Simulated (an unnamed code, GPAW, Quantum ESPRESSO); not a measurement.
# Angle-resolved view of monolayer AlCl3, part 7 of 8

Aim: the bands that angle-resolved photoemission would see on monolayer AlCl3, and the vacuum level.

unnamed code, Quantum ESPRESSO 7.5 and GPAW 26.7.0; DFT, PBEsol, plane-wave PAW, default files, scalar-relativistic (the session's first sound run).

So far, gap on the k-mesh (eV): step 3 (relaxation, PBEsol) 5.65; step 4 (layer-resolved bands, DOS and potential, PBEsol) 5.55; step 5 (the same cell in Quantum ESPRESSO) 5.52; step 9 (the same cell in GPAW, PBEsol, GPAW) 5.55.

### 10. GPAW with atomic orbitals

This step: DFT, PBEsol, PAW datasets of GPAW, numerical atomic orbitals (LCAO), scalar-relativistic (GPAW 26.7.0).

An atomic-orbital basis pays off in large cells; this run shows what it costs in accuracy.

The input, run.py:

```python
import json
import numpy as np
from ase import Atoms
from ase.parallel import paropen
from gpaw import GPAW, PW, FermiDirac, Mixer, MixerDif, setup_paths

setup_paths.insert(0, '.')
atoms = Atoms(['Cl', 'Cl', 'Cl', 'Al', 'Al', 'Cl', 'Cl', 'Cl'],
              cell=[[5.909952, 0.0, 0.0], [-2.950927, 5.120504, 0.0], [0.0, 0.0, 17.642618]],
              scaled_positions=[[0.81624, 0.81624, 0.575305], [0.532364, 0.174508, 0.575201], [0.174508, 0.532364, 0.575201], [0.841002, 0.507888, 0.5], [0.507888, 0.841002, 0.5], [0.174383, 0.816526, 0.424799], [0.816526, 0.174383, 0.424799], [0.532651, 0.532651, 0.424695]],
              pbc=(True, True, True))
params = dict(mode='lcao',
              xc='PBEsol',
              kpts={'size': (6, 6, 1), 'gamma': True},
              occupations=FermiDirac(0.02),
              nbands=-8,
              maxiter=200,
              txt='gs.txt',
              basis='dzp',
              h=0.2,
              mixer=Mixer(0.05, 8, 80))
atoms.calc = calc = GPAW(**params)
atoms.get_potential_energy()
ef = calc.get_fermi_level()
nk, ns = len(calc.get_ibz_k_points()), calc.get_number_of_spins()
out = dict(free=atoms.get_potential_energy(force_consistent=True), ef=ef, nel=calc.get_number_of_electrons(), cell=atoms.cell[:], frac=atoms.get_scaled_positions(wrap=False),
           eig=[[calc.get_eigenvalues(k, s) for k in range(nk)] for s in range(ns)], forces=atoms.get_forces(apply_constraint=False))
out['v'] = calc.get_electrostatic_potential().mean(axis=(0, 1))
out['site_potential'] = calc.get_atomic_electrostatic_potentials()
dos = calc.dos(shift_fermi_level=False)
e = ef + np.arange(-30, 12, 0.05)
out['e'], out['dos'] = e - ef, dos.raw_dos(e, width=0.12)
kpts = [[0.333333, 0.333333, 0.0], [0.316667, 0.316667, 0.0], [0.3, 0.3, 0.0], [0.283333, 0.283333, 0.0], ..., [0.35, 0.3, 0.0]]  # list cut here
bands = calc.fixed_density(kpts=kpts, symmetry='off', txt='bands.txt')
out['band_e'] = [[bands.get_eigenvalues(k, s) for k in range(len(kpts))] for s in range(ns)]
bands.write('bands.gpw', mode='all')
with paropen('out.json', 'w') as f:
    json.dump(out, f, default=lambda a: a.tolist())
```

Launch:

```bash
gpaw-setup -f PBEsol Cl > setup.log
gpaw-setup -f PBEsol Al > setup.log
OMP_NUM_THREADS=1 mpirun -n 8 gpaw python run.py > run.log
```

Numbers of over 12 decimals in the logs are rounded to 6 here.

What it wrote:

```text
__  _  _
 | _ |_)|_||  |
 |__||  | ||/\| - 26.7.0

units:  Angstrom and eV
cores:  8
OpenMP: True

Versions:

Paths:

Git-hashes:

OMP_NUM_THREADS: 1

Environment variables:
  GPAW_CPUPY:          False
  GPAW_DEBUG:          False
  GPAW_MPI_BACKEND:    cgpaw
  GPAW_MPI_OPTIONS:    None
  GPAW_NO_C_EXTENSION: False
  GPAW_NO_GPU_MPI:     False
  GPAW_TRACE:          False
  GPAW_USE_GPUS:       False

Input parameters:
  mode=LCAO(),
  basis={'default': 'dzp'},
  h=0.2,
  kpts=MonkhorstPack(size=(6, 6, 1), gamma=True),
  maxiter=200,
  mixer=Pulay(name='pulay', nmaxold=8, beta=0.05, weight=80, sigma=0.015, g_ss=None),
  nbands=-8,
  occupations=Occupations(name='fermi-dirac', width=0.02, fixmagmom=False),
  xc=XC(name='PBEsol')

                   Cl
           Cl Al
                 Cl Al
          Cl
                Cl
                     Cl

Atoms  # Å, Bohr magnetons
|   | symbol |         x |        y |         z |    initial magnetic moments |
|---|--------|-----------|----------|-----------|-----------------------------|
| 0 |     Cl |  2.415275 | 4.179560 | 10.149886 | ( 0.0000,  0.0000,  0.0000) |
| 1 |     Cl |  2.631285 | 0.893569 | 10.148052 | ( 0.0000,  0.0000,  0.0000) |
| 2 |     Cl | -0.539633 | 2.725972 | 10.148052 | ( 0.0000,  0.0000,  0.0000) |
| 3 |     Al |  3.471541 | 2.600643 |  8.821309 | ( 0.0000,  0.0000,  0.0000) |
| 4 |     Al |  0.519858 | 4.306354 |  8.821309 | ( 0.0000,  0.0000,  0.0000) |
| 5 |     Cl | -1.378913 | 4.181025 |  7.494566 | ( 0.0000,  0.0000,  0.0000) |
| 6 |     Cl |  4.311038 | 0.892929 |  7.494566 | ( 0.0000,  0.0000,  0.0000) |
| 7 |     Cl |  1.576128 | 2.727442 |  7.492732 | ( 0.0000,  0.0000,  0.0000) |

Unit cell  # Å
| periodic |         x |        y |         z |   lengths |     angles |
|----------|-----------|----------|-----------|-----------|------------|
|      yes |  5.909952 | 0.000000 |  0.000000 |  5.909952 |  90.000000 |
|      yes | -2.950927 | 5.120504 |  0.000000 |  5.909952 |  90.000000 |
|      yes |  0.000000 | 0.000000 | 17.642618 | 17.642618 | 119.954684 |

Number of symmetries: 1
Symmetry operations  # r_c * U_cc + t_c -> r_c
|   | kind |            matrix            |
|---|------|------------------------------|
| 0 |  E   |  1, 0, 0,  0, 1, 0,  0, 0, 1 |

BZ-sampling:
  Number of BZ points: 36
  Number of IBZ points: 20

  Monkhorst-Pack size: [6, 6, 1]
  Monkhorst-Pack shift: [0.083333, 0.083333, 0.0]

K-points  # in reciprocal-cell coordinates
|     |                                coordinates |     weight |
|-----|--------------------------------------------|------------|
|   0 | (  0.00000000,   0.00000000,   0.00000000) | 0.02777778 |
|   1 | (  0.00000000,   0.16666667,   0.00000000) | 0.05555556 |
|   2 | (  0.00000000,   0.33333333,   0.00000000) | 0.05555556 |
|   3 | (  0.00000000,   0.50000000,   0.00000000) | 0.02777778 |
|   4 | (  0.16666667,  -0.33333333,   0.00000000) | 0.05555556 |
|   5 | (  0.16666667,  -0.16666667,   0.00000000) | 0.05555556 |
|   6 | (  0.16666667,   0.00000000,   0.00000000) | 0.05555556 |
|   7 | (  0.16666667,   0.16666667,   0.00000000) | 0.05555556 |
|   8 | (  0.16666667,   0.33333333,   0.00000000) | 0.05555556 |
|   9 | (  0.16666667,   0.50000000,   0.00000000) | 0.05555556 |
| ... |                                            |            |
|  19 | (  0.50000000,   0.50000000,   0.00000000) | 0.02777778 |

basis functions: 104
Spin-components: 1 (collinear spins)
Bands:           32
Projectors:      40
Spin-degeneracy: 2
Datatype:        <class 'complex'>

  Storage: CPU
  Wave functions: 1_064_960 bytes (133_120 per core)

Parallelization:
  kpt:    4
  domain: 2
  band:   1

Density:
  Valence electrons: 48.0
  Components: 1
  Grid points: [24 24 88]
  Charge: 0.0  # |e|

Potential:
  Grid points: [24 24 88]

species:
  Cl:
    name:    Chlorine
    Z:       17.0
    valence: 7
    core:    10
    charge:  0.0  # [|e|]
    compensation charges:
      type: gauss
      rc: 0.25  # [Å]
      lmax: 2
    cutoffs:
      filter: 1.40  # [Å]
      core: 1.49  # [Å]
    projectors
    | kind |    occ | energy [eV] | rcut [Å] |
    |------|--------|-------------|----------|
    |   3s |  2.000 |     -20.615 |    0.794 |
    |   3p |  5.000 |      -8.561 |    0.794 |
    |    s |        |       6.597 |    0.794 |
    |    p |        |      18.651 |    0.794 |
    |    d |        |       0.000 |    0.794 |

    LCAO basis set for Cl:
      Name: dzp
      File: Cl.dzp.basis.gz
      Number of radial functions: 5
      Number of spherical harmonics: 13
        l=0, rc=5.1719 Bohr: 3s-sz confined orbital
        l=1, rc=6.2656 Bohr: 3p-sz confined orbital
        l=0, rc=2.8281 Bohr: 3s-dz split-valence wave
        l=1, rc=3.5156 Bohr: 3p-dz split-valence wave
        l=2, rc=6.2656 Bohr: d-type Gaussian polarization
      Number of RI-basis functions 0

  Al:
    name:    Aluminium
    Z:       13.0
    valence: 3
    core:    10
    charge:  0.0  # [|e|]
    compensation charges:
      type: gauss
      rc: 0.34  # [Å]
      lmax: 2
    cutoffs:
      filter: 1.91  # [Å]
      core: 2.36  # [Å]
    projectors
    | kind |    occ | energy [eV] | rcut [Å] |
    |------|--------|-------------|----------|
    |   3s |  2.000 |      -7.715 |    1.085 |
    |   3p |  1.000 |      -2.689 |    1.085 |
    |    s |        |      19.497 |    1.085 |
    |    p |        |      24.522 |    1.085 |
    |    d |        |       0.000 |    1.085 |

    LCAO basis set for Al:
      Name: dzp
      File: Al.dzp.basis.gz
      Number of radial functions: 5
      Number of spherical harmonics: 13
        l=0, rc=7.8750 Bohr: 3s-sz confined orbital
        l=1, rc=10.4219 Bohr: 3p-sz confined orbital
        l=0, rc=4.6094 Bohr: 3s-dz split-valence wave
        l=1, rc=6.2812 Bohr: 3p-dz split-valence wave
        l=2, rc=10.4219 Bohr: d-type Gaussian polarization
      Number of RI-basis functions 0

Reference energy: -88396.880590  # eV

eigensolver:
  <gpaw.new.lcao.eigensolver.LCAOEigensolver object at 0x4b7411c488c0>
density mixing:
  Pulay-Mixer
  Linear mixing parameters: 0.05
  Old densities: 8
  Fourier metric: weight=80, sigma=0.015

occupation numbers:
  Fermi-Dirac:
    width: 0.0200  # eV

FastPoissonSolver using
    Stencil: 8*3+1=25 point O(h^6) finite-difference Laplacian
    FFT axes: [np.int64(0), np.int64(1), np.int64(2)]
    FST axes: []

xc functional:
  name: PBEsol with 2 nearest neighbor stencil
interpolation: tri-quintic # 5. degree polynomial

                   Cl
           Cl Al
                 Cl Al
          Cl
                Cl
[...]
|      yes |  5.909952 | 0.000000 |  0.000000 |  5.909952 |  90.000000 |
|      yes | -2.950927 | 5.120504 |  0.000000 |  5.909952 |  90.000000 |
|      yes |  0.000000 | 0.000000 | 17.642618 | 17.642618 | 119.954684 |

Number of symmetries: 1
Symmetry operations  # r_c * U_cc + t_c -> r_c
|   | kind |            matrix            |
|---|------|------------------------------|
| 0 |  E   |  1, 0, 0,  0, 1, 0,  0, 0, 1 |

BZ-sampling:
  Number of BZ points: 36
  Number of IBZ points: 20

  Monkhorst-Pack size: [6, 6, 1]
  Monkhorst-Pack shift: [0.083333, 0.083333, 0.0]

K-points  # in reciprocal-cell coordinates
|     |                                coordinates |     weight |
|-----|--------------------------------------------|------------|
|   0 | (  0.00000000,   0.00000000,   0.00000000) | 0.02777778 |
|   1 | (  0.00000000,   0.16666667,   0.00000000) | 0.05555556 |
|   2 | (  0.00000000,   0.33333333,   0.00000000) | 0.05555556 |
|   3 | (  0.00000000,   0.50000000,   0.00000000) | 0.02777778 |
|   4 | (  0.16666667,  -0.33333333,   0.00000000) | 0.05555556 |
|   5 | (  0.16666667,  -0.16666667,   0.00000000) | 0.05555556 |
|   6 | (  0.16666667,   0.00000000,   0.00000000) | 0.05555556 |
|   7 | (  0.16666667,   0.16666667,   0.00000000) | 0.05555556 |
|   8 | (  0.16666667,   0.33333333,   0.00000000) | 0.05555556 |
|   9 | (  0.16666667,   0.50000000,   0.00000000) | 0.05555556 |
| ... |                                            |            |
|  19 | (  0.50000000,   0.50000000,   0.00000000) | 0.02777778 |

basis functions: 104
Spin-components: 1 (collinear spins)
Bands:           32
Projectors:      40
Spin-degeneracy: 2
Datatype:        <class 'complex'>

  Storage: CPU
  Wave functions: 1_064_960 bytes (133_120 per core)

Parallelization:
  kpt:    4
  domain: 2
  band:   1

Density:
  Valence electrons: 48.0
  Components: 1
  Grid points: [24 24 88]
  Charge: 0.0  # |e|

Potential:
  Grid points: [24 24 88]

species:
  Cl:
    name:    Chlorine
    Z:       17.0
    valence: 7
    core:    10
    charge:  0.0  # [|e|]
    compensation charges:
      type: gauss
      rc: 0.25  # [Å]
      lmax: 2
    cutoffs:
      filter: 1.40  # [Å]
      core: 1.49  # [Å]
    projectors
    | kind |    occ | energy [eV] | rcut [Å] |
    |------|--------|-------------|----------|
    |   3s |  2.000 |     -20.615 |    0.794 |
    |   3p |  5.000 |      -8.561 |    0.794 |
    |    s |        |       6.597 |    0.794 |
    |    p |        |      18.651 |    0.794 |
    |    d |        |       0.000 |    0.794 |

    LCAO basis set for Cl:
      Name: dzp
      File: Cl.dzp.basis.gz
      Number of radial functions: 5
      Number of spherical harmonics: 13
        l=0, rc=5.1719 Bohr: 3s-sz confined orbital
        l=1, rc=6.2656 Bohr: 3p-sz confined orbital
        l=0, rc=2.8281 Bohr: 3s-dz split-valence wave
        l=1, rc=3.5156 Bohr: 3p-dz split-valence wave
        l=2, rc=6.2656 Bohr: d-type Gaussian polarization
      Number of RI-basis functions 0

  Al:
    name:    Aluminium
    Z:       13.0
    valence: 3
    core:    10
    charge:  0.0  # [|e|]
    compensation charges:
      type: gauss
      rc: 0.34  # [Å]
      lmax: 2
    cutoffs:
      filter: 1.91  # [Å]
      core: 2.36  # [Å]
    projectors
    | kind |    occ | energy [eV] | rcut [Å] |
    |------|--------|-------------|----------|
    |   3s |  2.000 |      -7.715 |    1.085 |
    |   3p |  1.000 |      -2.689 |    1.085 |
    |    s |        |      19.497 |    1.085 |
    |    p |        |      24.522 |    1.085 |
    |    d |        |       0.000 |    1.085 |

    LCAO basis set for Al:
      Name: dzp
      File: Al.dzp.basis.gz
      Number of radial functions: 5
      Number of spherical harmonics: 13
        l=0, rc=7.8750 Bohr: 3s-sz confined orbital
        l=1, rc=10.4219 Bohr: 3p-sz confined orbital
        l=0, rc=4.6094 Bohr: 3s-dz split-valence wave
        l=1, rc=6.2812 Bohr: 3p-dz split-valence wave
        l=2, rc=10.4219 Bohr: d-type Gaussian polarization
      Number of RI-basis functions 0

Reference energy: -88396.880590  # eV

eigensolver:
  <gpaw.new.lcao.eigensolver.LCAOEigensolver object at 0x4b7411a42810>
density mixing:
  Pulay-Mixer
  Linear mixing parameters: 0.05
  Old densities: 8
  Fourier metric: weight=80, sigma=0.015

occupation numbers:
  Fermi-Dirac:
    width: 0.0200  # eV

FastPoissonSolver using
    Stencil: 8*3+1=25 point O(h^6) finite-difference Laplacian
    FFT axes: [np.int64(0), np.int64(1), np.int64(2)]
    FST axes: []

xc functional:
  name: PBEsol with 2 nearest neighbor stencil
interpolation: tri-quintic # 5. degree polynomial

convergence criteria:
- Maximum [total energy] change in last 3 cyles: 0.0005 eV / valence electron
- Maximum integral of absolute [dens]ity change: 0.0001 electrons / valence electron
- Maximum integral of absolute [eigenst]ate change: 4e-08 eV^2 / valence electron
maximum number of iterations: 200

SCF iterations
|iter     |      energy | eigst |  dens |
|---------|-------------|-------|-------|
|iter:   1|  -30.001861 |      c|       |
|iter:   2|  -29.950210 |      c| -1.25 |
|iter:   3|  -29.697811 |      c| -1.27 |
|iter:   4|  -29.672980 |      c| -1.67 |
|iter:   5|  -29.678039 |      c| -2.21 |
|iter:   6|  -29.672091c|      c| -2.29 |
|iter:   7|  -29.672385c|      c| -2.82 |
|iter:   8|  -29.671974c|      c| -2.90 |
|iter:   9|  -29.671946c|      c| -3.48 |
|iter:  10|  -29.671945c|      c| -4.06c|

Converged in 10 steps
Energy contributions relative to reference atoms: (reference = -88396.880590)

Energy contributions:
  Kinetic:          37.988412
  Coulomb:         -33.359783
  Zero:              1.405517
  External:          0.000000
  Xc:              -35.706091
  Entropy:          -0.000000
  Spinorbit:         0.000000
  ----------------------------
  Free energy:     -29.671945
  Extrapolated:    -29.671945

dipole moment: (1.604314, 2.776218, -0.000004)  # |e|*Ang

Fermi level: -1.455
Eigenvalues  # (at kpt = [0.000, 0.000, 0.000])
| band index |      eig [eV] | occ [0-2] |
|------------|---------------|-----------|
|          0 |       -19.322 |     2.000 |
|        ... |               |           |
|         16 |        -5.815 |     2.000 |
|         17 |        -5.495 |     2.000 |
|         18 |        -5.485 |     2.000 |
|         19 |        -5.214 |     2.000 |
|         20 |        -4.797 |     2.000 |
|         21 |        -4.789 |     2.000 |
|         22 |        -4.688 |     2.000 |
|         23 |        -4.684 |     2.000 |
|         24 |         1.196 |     0.000 |
|         25 |         1.319 |     0.000 |
|         26 |         2.841 |     0.000 |
|         27 |         4.101 |     0.000 |
|         28 |         4.107 |     0.000 |
|         29 |         5.079 |     0.000 |
|         30 |         5.087 |     0.000 |
|         31 |         6.163 |     0.000 |

Gap: 5.693 eV
Transition (v -> c):
  (s=0, k=19, n=23, [0.50, 0.50, 0.00]) -> (s=0, k=16, n=24, [0.50, 0.00, 0.00])
Direct/indirect transitions are different
Direct gap: 5.697 eV
Transition at: (s=0, k=19, n=23, [0.50, 0.50, 0.00])

Forces  # eV/Ang
|        x |        y |        z |
|----------|----------|----------|
|  0.07952 |  0.13761 |  0.18344 |  # Cl   0
| -0.11508 |  0.00121 |  0.21325 |  # Cl   1
|  0.05851 | -0.09910 |  0.21325 |  # Cl   2
|  0.01828 | -0.00489 |  0.00519 |  # Al   3
| -0.01337 |  0.01339 |  0.00519 |  # Al   4
| -0.08533 |  0.12227 | -0.18731 |  # Cl   5
|  0.14854 | -0.01289 | -0.18731 |  # Cl   6
| -0.06008 | -0.10396 | -0.19456 |  # Cl   7


Max RSS: 270.438  # MiB
```

This step gave:

```
free energy                                                         : -29.67 eV
Fermi energy                                                        : -1.455 eV
gap on the k-mesh                                                   : 5.693 eV
ionisation potential, upper face                                    : 7.565 eV
upper vacuum level less the lowest empty level (Kohn–Sham affinity) : 1.871 eV
ionisation potential, lower face                                    : 7.565 eV
```

A(k,E), total over k along the path and E. Zero: valence-band maximum.

Ten even steps from '_' (0.0 eV⁻¹) to '@' (8.2 eV⁻¹), each cell a mean:
```
----::::::::........__________......::......______..::::----
____________________..........______________________________
____________________________________________________________
__......::::::::::::::..::..::::::::::............::::....__
--::::::......__..............................::::......::--
____________________________________________________________
____________________________________________________________
____________________________________________________________
____________________________________________________________
____________________________________________________________
____________________________________________________________
____________________________________________________________
____________________________________________________________
____________________________________________________________
**********####**########**##%%##**########**++++++++**++++**
@@@@@@%%##%%%%%%##**************####%%######%%%%%%%%%%@@@@@@
::::----==++++++****##******##****++==++++##****++====--::::
========::----::..________________..::::....::::::------====
----====--......::::..______..::..::..::----==------==------
::::::::::------------======--------======--====--==----::::
--------==========================----::::::::::::..::::----
____....::....::::::..........::::::::..........::::....____
```
Columns: k along the path (Å⁻¹) from 0 to 1.68; rows upwards: E (eV) from -4.52 to 8.14.

(Part 7 of 8 ends here.)

[Logs are printed without paths, hosts, clocks, repeated set-up lines and the standing remarks that a program may print on its own settings, such as how far it seeks lower states.]

[Hosts, paths, dates, database ids (printed as entryN), source tags and the programs' standing remarks are cut or masked in the printed files.]

[Maps of the electrostatic potential energy from the unnamed code leave out the sawtooth potential of an applied field or a dipole correction, so their vacuum need not be flat; work functions include it.]
